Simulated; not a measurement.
## SiO2 (P3_121): B_i (void), q = −1

How does the lattice of SiO2 (P3_121) respond to B_i (void) at charge −1, and which states lie at the filling edge? The model is a cell of 72 host atoms with 1 B put in.

Program: an electronic-structure code. Level of theory: plane-wave PAW DFT, r2SCAN; relaxation and single points of a defect supercell at fixed charge in a uniform background. Results are calculated unless marked as measured.

**1. Set-up**

The cell holds 73 atoms: 24 Si, 48 O and 1 B. Its edges and angles: a = 9.842 Å, b = 9.842 Å, c = 10.833 Å, α = 90.0°, β = 90.0°, γ = 120.0°. It derives from SiO2 (space group P3_121). Nearest the centre at fractional (1.000, 0.173, 0.083): B73 at 0.00 Å, O54 at 2.26 Å, O6 at 2.26 Å, O59 at 2.27 Å, O7 at 2.27 Å, O13 at 2.39 Å, O44 at 2.39 Å, Si1 at 2.47 Å. The cell carries charge −1.

Coordinates:

```xyz
73
Lattice="9.8422 0.0000 0.0000 -4.9211 8.5236 0.0000 0.0000 0.0000 10.8331" Properties=species:S:1:pos:R:3 pbc="T T T"
Si    1.3066    2.2631    0.0000
Si   -1.1539    1.9987    3.6110
Si    2.3079    0.0000    1.8055
O     0.3072    1.7610    4.2497
O     0.7818    3.6474    0.6387
O    -1.0891    3.1152    2.4442
O     1.3715    1.1466    1.1668
O     3.2424    0.6144    2.9723
O     2.7678    2.5008    4.7778
Si    1.3066    2.2631    5.4165
Si   -1.1539    1.9987    9.0276
Si    2.3079    0.0000    7.2220
O     0.3072    1.7610    9.6663
O     0.7818    3.6474    6.0552
O    -1.0891    3.1152    7.8608
O     1.3715    1.1466    6.5833
O     3.2424    0.6144    8.3889
O     2.7678    2.5008   10.1944
Si   -1.1539    6.5249    0.0000
Si   -3.6145    6.2605    3.6110
Si   -0.1527    4.2618    1.8055
O    -2.1533    6.0228    4.2497
O    -1.6787    7.9092    0.6387
O    -3.5496    7.3770    2.4442
O    -1.0891    5.4084    1.1668
O     0.7818    4.8762    2.9723
O     0.3072    6.7626    4.7778
Si   -1.1539    6.5249    5.4165
Si   -3.6145    6.2605    9.0276
Si   -0.1527    4.2618    7.2220
O    -2.1533    6.0228    9.6663
O    -1.6787    7.9092    6.0552
O    -3.5496    7.3770    7.8608
O    -1.0891    5.4084    6.5833
O     0.7818    4.8762    8.3889
O     0.3072    6.7626   10.1944
Si    6.2277    2.2631    0.0000
Si    3.7672    1.9987    3.6110
Si    7.2290    0.0000    1.8055
O     5.2283    1.7610    4.2497
O     5.7029    3.6474    0.6387
O     3.8320    3.1152    2.4442
O     6.2926    1.1466    1.1668
O     8.1635    0.6144    2.9723
O     7.6889    2.5008    4.7778
Si    6.2277    2.2631    5.4165
Si    3.7672    1.9987    9.0276
Si    7.2290    0.0000    7.2220
O     5.2283    1.7610    9.6663
O     5.7029    3.6474    6.0552
O     3.8320    3.1152    7.8608
O     6.2926    1.1466    6.5833
O     8.1635    0.6144    8.3889
O     7.6889    2.5008   10.1944
Si    3.7672    6.5249    0.0000
Si    1.3066    6.2605    3.6110
Si    4.7684    4.2618    1.8055
O     2.7678    6.0228    4.2497
O     3.2424    7.9092    0.6387
O     1.3715    7.3770    2.4442
O     3.8320    5.4084    1.1668
O     5.7029    4.8762    2.9723
O     5.2283    6.7626    4.7778
Si    3.7672    6.5249    5.4165
Si    1.3066    6.2605    9.0276
Si    4.7684    4.2618    7.2220
O     2.7678    6.0228    9.6663
O     3.2424    7.9092    6.0552
O     1.3715    7.3770    7.8608
O     3.8320    5.4084    6.5833
O     5.7029    4.8762    8.3889
O     5.2283    6.7626   10.1944
B     8.9886    1.4785    0.9028
```

The host's dielectric constants go in as inputs: (2.49, 2.49, 2.52) for the electrons alone, (4.64, 4.64, 4.86) with the ions, computed on the host (DFPT, PBEsol, on the r2SCAN cell), and a cell off the functional's own equilibrium shifts the ionic part.

The cell's shortest repeat is 9.8 Å.

**2. Geometry, r2SCAN**

Random displacements of about 0.05 Å break the site symmetry at the start, so that the relaxation can reach a distorted minimum if there is one. Forces are taken at one point at (¼, ¼, ¼). The cell holds 1 electron more than the neutral one, with a uniform background that keeps it neutral on the whole.

The input, qm1.relax/input.yaml:

```yaml
crystal:
  lattice:
    - [4.92110207, 0.0, 0.0]
    - [-2.46055103, 4.2617994, 0.0]
    - [0.0, 0.0, 5.41653476]
  atoms:
    - { symbol: Si, position: [0.53102872, 0.53102872, 0.0] }
    - { symbol: Si, position: [0.0, 0.46897128, 0.66666667] }
    - { symbol: Si, position: [0.46897128, 0.0, 0.33333333] }
    - { symbol: O, position: [0.26903805, 0.413213, 0.78458424] }
    - { symbol: O, position: [0.586787, 0.85582505, 0.11791757] }
    - { symbol: O, position: [0.14417495, 0.73096195, 0.4512509] }
    - { symbol: O, position: [0.413213, 0.26903805, 0.21541576] }
    - { symbol: O, position: [0.73096195, 0.14417495, 0.5487491] }
    - { symbol: O, position: [0.85582505, 0.586787, 0.88208243] }
  supercell: [2, 2, 2]
  defects:
    - { interstitial: { symbol: B, position: [1.0, 0.173454, 0.083333] } }
total_charge: -1
basis:
  ecutwfc: 500
  xc_grid: 2
hamiltonian:
  xc: r2scan
  pseudopotentials: { kind: paw, paw: { folder: soft_1 } }
kpoints:
  mp_grid: { grid: [1, 1, 1], shift: [0.25, 0.25, 0.25] }
scf:
  occupations: { method: fixed }
  max_iter: 80
output:
  forces: true
  charged_corrections: { epsilon: [2.49, 2.49, 2.52], static_epsilon: [4.64, 4.64, 4.86] }
relax:
  f_tol: 0.02
  max_steps: 80
  random_displacement: { amplitude: 0.05, seed: 3675 }
checkpoint:
  write: "../qm1.relax.run"
  compress: false
  write_wavefunctions: true
  write_every: 100000
```

Started as:

```sh
$ dft run input.yaml --threads 4 --pin off --max-ram 15073MiB --backend cpu --events-out ev --progress --plain --runs-dir out
```

Numbers of over 12 decimals in the logs are rounded to 6 here.

What it wrote:

```text
[... repeated set-up lines and file paths are left out, and long positions are rounded to six places ...]
Engine: dft, aarch64-unknown-linux-gnu
Pseudopotentials: kind: paw
Pseudopotential: Si, paw, valence charge 4, recommended cutoff 500 eV (meta_gga), soft_1/Si.paw
Pseudopotential: O, paw, valence charge 6, recommended cutoff 500 eV (meta_gga), soft_1/O.paw
Pseudopotential: B, paw, valence charge 3, recommended cutoff 500 eV (meta_gga), soft_1/B.paw
Functional definition: r2SCAN
  parameter k0 = 0.174
  parameter k1 = 0.065
  parameter a1 = 4.9479
  exchange = r2scan_x(k0 = k0, k1 = k1, a1 = a1)
  correlation = r2scan_c
Crystal: 73 atoms, lattice volume = 908.797 Å³
Basis set: ecut = 500 eV, 23025 PW (Γ), exchange–correlation on 144×144×160 points (8 copies of the dense FFT grid, shifted against one another)
Bands: 267, of which v1, the nominal top of the filled ones, is band 194 counted from 1 (193 counted from 0)
Symmetry: 1 space group operations
k-points: 1
Non-local potential: Si, projectors of the file, l = 0: 2, l = 1: 2, l = 2: 1
Non-local potential: O, projectors of the file, l = 0: 2, l = 1: 2, l = 2: 1
Non-local potential: B, projectors of the file, l = 0: 2, l = 1: 2, l = 2: 1
PAW form: soft (Blöchl's): semilocal exchange-correlation on the pseudo side does not see the compensation charge
PAW frozen core: Si, regenerated for the run's functional (the file was generated under x = pbe(κ = 0.804, μ = 0.219515), c = pbe(β = 0.066725))
PAW frozen core: O, regenerated for the run's functional (the file was generated under x = pbe(κ = 0.804, μ = 0.219515), c = pbe(β = 0.066725))
PAW frozen core: B, regenerated for the run's functional (the file was generated under x = pbe(κ = 0.804, μ = 0.219515), c = pbe(β = 0.066725))
PAW one-centre angular grid: Si, 302 points (default); XC on 160 Gauss nodes
PAW one-centre angular grid: O, 302 points (default); XC on 160 Gauss nodes
PAW one-centre angular grid: B, 302 points (default); XC on 223 of its mesh's 2233 points in the sphere
Initial density: superposition of atomic densities (chi_scale 0.1, normalization cell, long waves kept (reshape's long-wave potential 0.21 eV rms))
Initial wavefunctions: pseudopotential atomic-orbital guess
Functional: x = r2scan, c = r2scan; τ floored in thin density (d = 2e-4 eV/Å³)
SCF iter   1: F=—  HF=-42885.443631 eV  |F-HF|=—  |Δ(HF+E_count)|=         —  Δρ=1.26e-1  dr2=1.39e2  dr2_τ=1.58e1  ethr=3.10e-3  ⟨swp⟩=5.0  Hψ=869  notcnv=0  defer=71
preconditioner: auto → Resta (q_TF=auto, 2.367 Å⁻¹)  ε∞=3.0  [insulator: Δε(μ)=1.008 eV  Ē_g=15.007 eV  n_scr=212 (ndim 8)  ℏωp=21.0 eV  f_vac=0.003  ε∞_Penn≈3.0]
SCF iter   2: F=—  HF=-42854.898802 eV  |F-HF|=—  |Δ(HF+E_count)|=    3.05e1  Δρ=4.41e-2  dr2=1.13e1  dr2_τ=2.55e0  ethr=3.10e-3  ⟨swp⟩=3.0  Hψ=627  notcnv=0  defer=67
SCF iter   3: F=—  HF=-42858.151917 eV  |F-HF|=—  |Δ(HF+E_count)|=    3.25e0  Δρ=2.43e-2  dr2=8.34e0  dr2_τ=2.75e-1  ethr=2.91e-3  ⟨swp⟩=3.0  Hψ=283  notcnv=0  defer=71
SCF iter   4: F=—  HF=-42858.690870 eV  |F-HF|=—  |Δ(HF+E_count)|=   5.39e-1  Δρ=1.71e-2  dr2=4.94e0  dr2_τ=1.86e-1  ethr=2.15e-3  ⟨swp⟩=3.0  Hψ=282  notcnv=0  defer=71
SCF iter   5: F=—  HF=-42858.313922 eV  |F-HF|=—  |Δ(HF+E_count)|=   3.77e-1  Δρ=7.67e-3  dr2=1.86e0  dr2_τ=2.49e-2  ethr=1.27e-3  ⟨swp⟩=2.0  Hψ=280  notcnv=0  defer=70
SCF iter   6: F=—  HF=-42858.091820 eV  |F-HF|=—  |Δ(HF+E_count)|=   2.22e-1  Δρ=1.57e-3  dr2=5.82e-2  dr2_τ=1.14e-3  ethr=4.79e-4  ⟨swp⟩=3.0  Hψ=281  notcnv=0  defer=71
SCF iter   7: F=—  HF=-42858.090881 eV  |F-HF|=—  |Δ(HF+E_count)|=   9.39e-4  Δρ=1.18e-3  dr2=1.62e-2  dr2_τ=9.07e-4  ethr=1.50e-5  ⟨swp⟩=3.0  Hψ=350  notcnv=0  defer=71
SCF iter   8: F=—  HF=-42858.090774 eV  |F-HF|=—  |Δ(HF+E_count)|=   1.07e-4  Δρ=9.11e-4  dr2=2.16e-2  dr2_τ=4.30e-4  ethr=4.19e-6  ⟨swp⟩=3.0  Hψ=340  notcnv=0  defer=71
SCF iter   9: F=—  HF=-42858.089806 eV  |F-HF|=—  |Δ(HF+E_count)|=   9.68e-4  Δρ=4.36e-4  dr2=4.37e-3  dr2_τ=1.79e-5  ethr=4.19e-6  ⟨swp⟩=2.0  Hψ=204  notcnv=0  defer=71
SCF iter  10: F=—  HF=-42858.090385 eV  |F-HF|=—  |Δ(HF+E_count)|=   5.79e-4  Δρ=1.60e-4  dr2=7.12e-4  dr2_τ=2.41e-5  ethr=1.13e-6  ⟨swp⟩=2.0  Hψ=269  notcnv=0  defer=71
SCF iter  11: F=—  HF=-42858.090348 eV  |F-HF|=—  |Δ(HF+E_count)|=   3.76e-5  Δρ=7.19e-5  dr2=9.03e-5  dr2_τ=1.04e-6  ethr=1.84e-7  ⟨swp⟩=2.0  Hψ=201  notcnv=0  defer=71
SCF iter  12: F=—  HF=-42858.090338 eV  |F-HF|=—  |Δ(HF+E_count)|=   1.02e-5  Δρ=2.82e-5  dr2=1.60e-5  dr2_τ=2.06e-7  ethr=2.33e-8  ⟨swp⟩=3.0  Hψ=347  notcnv=0  defer=71
SCF iter  13: F=-42858.090335 eV  HF=-42858.090336 eV  |F-HF|=1.91e-7  |Δ(HF+E_count)|=   1.93e-6  Δρ=6.08e-6  dr2=3.84e-7  dr2_τ=2.51e-8  ethr=2.58e-9  ⟨swp⟩=4.0  Hψ=798  notcnv=0
SCF 1 converged in 13 iterations: F = -42858.090335 eV  dr2 = 3.84e-7
  greatest PAW one-centre occupation: 0.883 electrons in one spin orbital (limit 2), on the O atom at site 58 (counted from 0), in its partial waves of l = 0
relax step   1: F+E_penalty+E_count = -42858.09033540 eV  Δ(F+E_penalty+E_count) = +0.000e0 eV  max|allowed force component| = 4.849e0 eV/Å  Δτ_max = 0.0000 Å  (13 SCF iters, dr2 threshold 1.00e-5 eV, accepted)
[... the SCF cycles and remarks between the steps are left out from here to the last step ...]
relax step   2: F+E_penalty+E_count = -42860.96345172 eV  Δ(F+E_penalty+E_count) = -2.873e0 eV  max|allowed force component| = 4.393e0 eV/Å  Δτ_max = 0.1195 Å  (7 SCF iters, dr2 threshold 1.00e-4 eV, accepted)
relax step   3: F+E_penalty+E_count = -42864.32024212 eV  Δ(F+E_penalty+E_count) = -3.357e0 eV  max|allowed force component| = 2.456e0 eV/Å  Δτ_max = 0.1948 Å  (7 SCF iters, dr2 threshold 1.00e-4 eV, accepted)
relax step   4: F+E_penalty+E_count = -42865.59401753 eV  Δ(F+E_penalty+E_count) = -1.274e0 eV  max|allowed force component| = 8.988e-1 eV/Å  Δτ_max = 0.1785 Å  (7 SCF iters, dr2 threshold 1.00e-4 eV, accepted)
relax step   5: F+E_penalty+E_count = -42865.69056232 eV  Δ(F+E_penalty+E_count) = -9.654e-2 eV  max|allowed force component| = 9.421e-1 eV/Å  Δτ_max = 0.2000 Å  (7 SCF iters, dr2 threshold 1.00e-4 eV, accepted)
relax step   6: F+E_penalty+E_count = -42865.84384521 eV  Δ(F+E_penalty+E_count) = -1.533e-1 eV  max|allowed force component| = 2.165e-1 eV/Å  Δτ_max = 0.1013 Å  (6 SCF iters, dr2 threshold 1.00e-4 eV, accepted)
relax step   7: F+E_penalty+E_count = -42865.85560848 eV  Δ(F+E_penalty+E_count) = -1.176e-2 eV  max|allowed force component| = 1.063e-1 eV/Å  Δτ_max = 0.0311 Å  (6 SCF iters, dr2 threshold 2.93e-6 eV, accepted)
[...]
relax step  12: F+E_penalty+E_count = -42865.79447644 eV  Δ(F+E_penalty+E_count) = +1.095e-1 eV  max|allowed force component| = 1.457e0 eV/Å  Δτ_max = 0.1944 Å  (6 SCF iters, dr2 threshold 4.30e-5 eV, rejected (line search))
relax step  13: F+E_penalty+E_count = -42865.95966895 eV  Δ(F+E_penalty+E_count) = -5.567e-2 eV  max|allowed force component| = 3.271e-1 eV/Å  Δτ_max = 0.0972 Å  (9 SCF iters, accepted)
relax step  14: F+E_penalty+E_count = -42865.96031533 eV  Δ(F+E_penalty+E_count) = -6.464e-4 eV  max|allowed force component| = 5.036e-1 eV/Å  Δτ_max = 0.0905 Å  (6 SCF iters, dr2 threshold 1.00e-4 eV, accepted)
relax step  15: F+E_penalty+E_count = -42865.98184074 eV  Δ(F+E_penalty+E_count) = -2.153e-2 eV  max|allowed force component| = 2.036e-1 eV/Å  Δτ_max = 0.0764 Å  (6 SCF iters, dr2 threshold 1.00e-4 eV, accepted)
relax step  16: F+E_penalty+E_count = -42865.93049237 eV  Δ(F+E_penalty+E_count) = +5.135e-2 eV  max|allowed force component| = 7.525e-1 eV/Å  Δτ_max = 0.1477 Å  (7 SCF iters, dr2 threshold 6.78e-6 eV, rejected (line search))
relax step  17: F+E_penalty+E_count = -42865.98976278 eV  Δ(F+E_penalty+E_count) = -7.922e-3 eV  max|allowed force component| = 1.311e-1 eV/Å  Δτ_max = 0.0407 Å  (9 SCF iters, accepted)
relax step  18: F+E_penalty+E_count = -42865.99216115 eV  Δ(F+E_penalty+E_count) = -2.398e-3 eV  max|allowed force component| = 7.178e-2 eV/Å  Δτ_max = 0.0176 Å  (6 SCF iters, dr2 threshold 2.81e-6 eV, accepted)
relax step  19: F+E_penalty+E_count = -42865.99238739 eV  Δ(F+E_penalty+E_count) = -2.262e-4 eV  max|allowed force component| = 1.298e-1 eV/Å  Δτ_max = 0.0151 Å  (6 SCF iters, dr2 threshold 1.55e-6 eV, accepted)
relax step  20: F+E_penalty+E_count = -42865.99373246 eV  Δ(F+E_penalty+E_count) = -1.345e-3 eV  max|allowed force component| = 2.985e-2 eV/Å  Δτ_max = 0.0101 Å  (5 SCF iters, dr2 threshold 5.05e-6 eV, accepted)
SCF iter   1: F=—  HF=-42865.993061 eV  |F-HF|=—  |Δ(HF+E_count)|=         —  Δρ=1.36e-4  dr2=1.19e-4  dr2_τ=5.93e-4  ethr=1.61e-7  ⟨swp⟩=5.0  Hψ=532  notcnv=0  defer=71
SCF iter   2: F=—  HF=-42865.993087 eV  |F-HF|=—  |Δ(HF+E_count)|=   2.56e-5  Δρ=7.23e-5  dr2=3.15e-5  dr2_τ=1.29e-6  ethr=3.06e-8  ⟨swp⟩=2.0  Hψ=469  notcnv=0  defer=71
SCF iter   3: F=—  HF=-42865.993829 eV  |F-HF|=—  |Δ(HF+E_count)|=   7.42e-4  Δρ=2.47e-5  dr2=3.52e-6  dr2_τ=6.55e-7  ethr=8.13e-9  ⟨swp⟩=2.0  Hψ=394  notcnv=0  defer=67
SCF iter   4: F=—  HF=-42865.993829 eV  |F-HF|=—  |Δ(HF+E_count)|=   2.11e-7  Δρ=6.73e-6  dr2=2.39e-7  dr2_τ=2.54e-8  ethr=9.07e-10  ⟨swp⟩=2.0  Hψ=394  notcnv=0  defer=67
SCF iter   5: F=-42865.993829 eV  HF=-42865.993829 eV  |F-HF|=1.46e-9  |Δ(HF+E_count)|=   1.09e-7  Δρ=1.83e-6  dr2=2.84e-8  dr2_τ=3.54e-9  ethr=2.58e-11  ⟨swp⟩=5.0  Hψ=978  notcnv=0
SCF 21 converged in 5 iterations: F = -42865.993829 eV  dr2 = 2.84e-8
relax step  21: F+E_penalty+E_count = -42865.99382877 eV  Δ(F+E_penalty+E_count) = -9.631e-5 eV  max|allowed force component| = 1.389e-2 eV/Å  Δτ_max = 0.0029 Å  (5 SCF iters, accepted)
NSCF: frozen V_eff on 1 k-points
the band table was solved once a step of the walk had ended and its energy, with any forces and stress, was formed, with the checks that follow a solve (1429 applications of the Hamiltonian). They found nothing against the state; [...]
iter 1 solved again at ethr=7.33e-12 eV; its pass at ethr=3.10e-3 eV (dr2=2.84e-8 eV) is discarded
SCF iter   1: F=—  HF=-42865.993829 eV  |F-HF|=—  |Δ(HF+E_count)|=         —  Δρ=1.83e-6  dr2=2.84e-8  dr2_τ=3.54e-9  ethr=7.33e-12  ⟨swp⟩=1.0  Hψ=745  notcnv=0
SCF iter   2: F=-42865.993829 eV  HF=-42865.993829 eV  |F-HF|=4.68e-9  |Δ(HF+E_count)|=   3.86e-9  Δρ=8.92e-7  dr2=8.26e-9  dr2_τ=4.87e-10  ethr=7.32e-12  ⟨swp⟩=4.0  Hψ=760  notcnv=0
SCF 22 converged in 2 iterations: F = -42865.993829 eV  dr2 = 8.26e-9
NSCF: frozen V_eff on 1 k-points
the band table was solved once a step of the walk had ended and its energy, with any forces and stress, was formed, with the checks that follow a solve (935 applications of the Hamiltonian). They found nothing against the state; [...]
SCF converged after 2 iterations
Free energy (F): -42865.993829 eV
Harris-Foulkes:  -42865.993829 eV  (|F-HF|=4.68e-9)
Internal energy: -42865.993829 eV  (E = F + TS)
E sigma→0 (E₀):  -42865.993829 eV
Fermi energy:    5.410445 eV
--- Per-component energies (eV) ---
  E_band       = -1870.678073
  E_kinetic    = 9459.333999
  E_local      = -23342.921218  (includes V_loc(G=0)·N_el)
  E_nonlocal   = 3002.274006
  E_hartree    = 8584.021019
  E_xc         = -4762.429624
  E_vxc        = -6276.762290  (∫ρ·V_xc dr)
  E_paw        = -20483.163825  (= ΣΔE_a)
  E_vpaw       = -2271.710158  (= ΣTr[D̂ρ^β])
  E_aug_tail   = 0.013584  (compensation charges beyond the density's cutoff)
  E_vtau       = 391.051724  (kinetic-family band-sum trace: ∫τ·v_τ [+ j·A + Jᵃ·Aᵃ] dr)
  E_ewald      = -15319.735759
  E_core_change = -3.386011  (= ΣΔE_core)
  E_smearing   = -0.000000  (= −TS)
  E_closure    = 0.000000  (closes the sum)
  E_deformation_potential = -11.999900  (in the stress; not in F)
  Σ components = -42865.993829   (vs F -42865.993829, Δ=0.00e0)
--- Forces (eV/Å), atoms counted from 1 ---
  atom   1  Si     0.00381259     0.00054265    -0.00323318
  atom   2  Si    -0.00447055     0.00054607    -0.00019989
  [... 2 atoms left out ...]
  atom   5  O     -0.00297704     0.00044453     0.00182189
  atom   6  O     -0.00431645     0.00113281     0.00218585
  atom   7  O     -0.00045719    -0.00696295     0.00010824
  [... 5 atoms left out ...]
  atom  13  O     -0.00275527    -0.00164350     0.00148330
  [... 25 atoms left out ...]
  atom  39  Si    -0.00409751     0.00861985    -0.00212995
  [... 4 atoms left out ...]
  atom  44  O      0.00150530    -0.00200709     0.00245896
  [... 9 atoms left out ...]
  atom  54  O     -0.00271095    -0.00130673     0.00312299
  [... 4 atoms left out ...]
  atom  59  O      0.00055503     0.00978739     0.00655549
  [... 13 atoms left out ...]
  atom  73  B      0.01386192     0.00407824    -0.00360837
  max |Σ_I F_I| component: 1.94e-3 eV/Å
--- Charged-cell corrections in eV (Makov–Payne, q = -1.000 e, ε = [4.640, 4.640, 4.860]) ---
  F (periodic)     = -42865.993829  (uncorrected; the corrections below are reported, never added to it)
  E_corr1          = +0.447975  (monopole, q²α_M/2ε̄L, of the cell on which ε is isotropic)
  F Makov-Payne    = -42865.545854  (F + E_corr1; no measured alignment; for a localised charge, not one spread in a band: unchecked)
  no potential alignment in this run, which stands beside a crystal: run the host's input off dft write-host-input, and read the two finished runs by dft place-levels (neither reads a slab, a wire or a sheet, whose cell leaves a vacuum)
--- Band table (eV) ---
  k-point 0: bands = ["-18.5947", "-18.0943", "-18.0140", "-17.9747", [... 259 left out ...] "15.0291", "15.0605", "15.1293", "15.1562"]
--- Relaxed structure (21 steps of the walk, 19 accepted, 0 SCFs on fresh bases) ---
  F+E_penalty+E_count = -42865.99382877 eV   max|allowed force component| = 1.389e-2 eV/Å
  atoms:
    - { symbol: Si, position: [0.224390, 0.262097, 0.011151] }
    - { symbol: Si, position: [0.001463, 0.237664, 0.347643] }
    [... 2 atoms left out ...]
    - { symbol: O, position: [0.331109, 0.448628, 0.065126] }
    - { symbol: O, position: [0.084129, 0.347718, 0.216441] }
    - { symbol: O, position: [0.208965, 0.129673, 0.117240] }
    [... 5 atoms left out ...]
    - { symbol: O, position: [0.141328, 0.228258, 0.870576] }
    [... 25 atoms left out ...]
    - { symbol: Si, position: [0.790038, 0.040178, 0.156635] }
    [... 4 atoms left out ...]
    - { symbol: O, position: [0.854250, 0.075030, 0.307283] }
    [... 9 atoms left out ...]
    - { symbol: O, position: [0.916884, 0.302613, 0.926594] }
    [... 4 atoms left out ...]
    - { symbol: O, position: [0.797474, 0.925528, 0.047912] }
    [... 13 atoms left out ...]
    - { symbol: B, position: [0.023201, 0.219595, 0.108553] }
```

Run time: 6.3 min. Hardware: 4 threads of Arm Neoverse V2, shared host; peak memory 2.1 GiB.

Step by step:

```csv
step,energy less that of the first step (eV),largest force component (eV/Å)
1,0.0000,4.8488
2,-2.8731,4.3933
3,-6.2299,2.4555
4,-7.5037,0.8988
5,-7.6002,0.9421
6,-7.7535,0.2165
7,-7.7653,0.1063
8,-7.7751,0.0923
9,-7.7801,0.1119
10,-7.7851,0.0744
11,-7.8137,0.3121
12,-7.7041,1.4574
13,-7.8693,0.3271
14,-7.8700,0.5036
15,-7.8915,0.2036
16,-7.8402,0.7525
17,-7.8994,0.1311
18,-7.9018,0.0718
19,-7.9021,0.1298
20,-7.9034,0.0298
21,-7.9035,0.0139
```

Relaxation steps 12, 16 were tried and not accepted.

The atoms that moved most (Å, from the sites as typed, ahead of the random displacement, the mean shift of all atoms taken out):

```csv
atom,dx,dy,dz,length
Si39,0.349,0.340,-0.107,0.499
B73,0.001,0.391,0.275,0.478
Si1,-0.388,-0.032,0.122,0.408
O44,-0.125,0.022,0.358,0.380
O60,0.282,0.143,-0.114,0.336
O5,0.269,0.174,0.068,0.328
O18,-0.251,-0.173,0.070,0.313
O13,-0.039,0.182,-0.234,0.299
```

The largest force component ends at 0.0139 eV/Å, within the tolerance of 0.02 eV/Å. The energy fell by 7.90 eV, counted from the randomly displaced start.

Neighbours of B73 at the end:

```csv
atom,distance (Å)
O6,1.600
Si1,2.093
Si39,2.146
O7,2.399
O54,2.550
Si2,2.612
O44,2.657
Si21,2.693
O59,2.704
```

Among the atoms that came to bonding distance: O6–B73 1.60 Å (from 2.26).

(Continued in part 2 of 2.)

[Logs are printed without paths, hosts, clocks, repeated set-up lines and the standing remarks that a program may print on its own settings, such as how far it seeks lower states.]

[Hosts, paths, dates, database ids (printed as entryN), source tags and the programs' standing remarks are cut or masked in the printed files.]

[A defect's name tells the site on which it was built; relaxed atoms can leave that site.]

[For some hosts the program warned that the k-mesh of the response run may be too coarse for force constants and the static dielectric constant; such warnings are not shown here.]
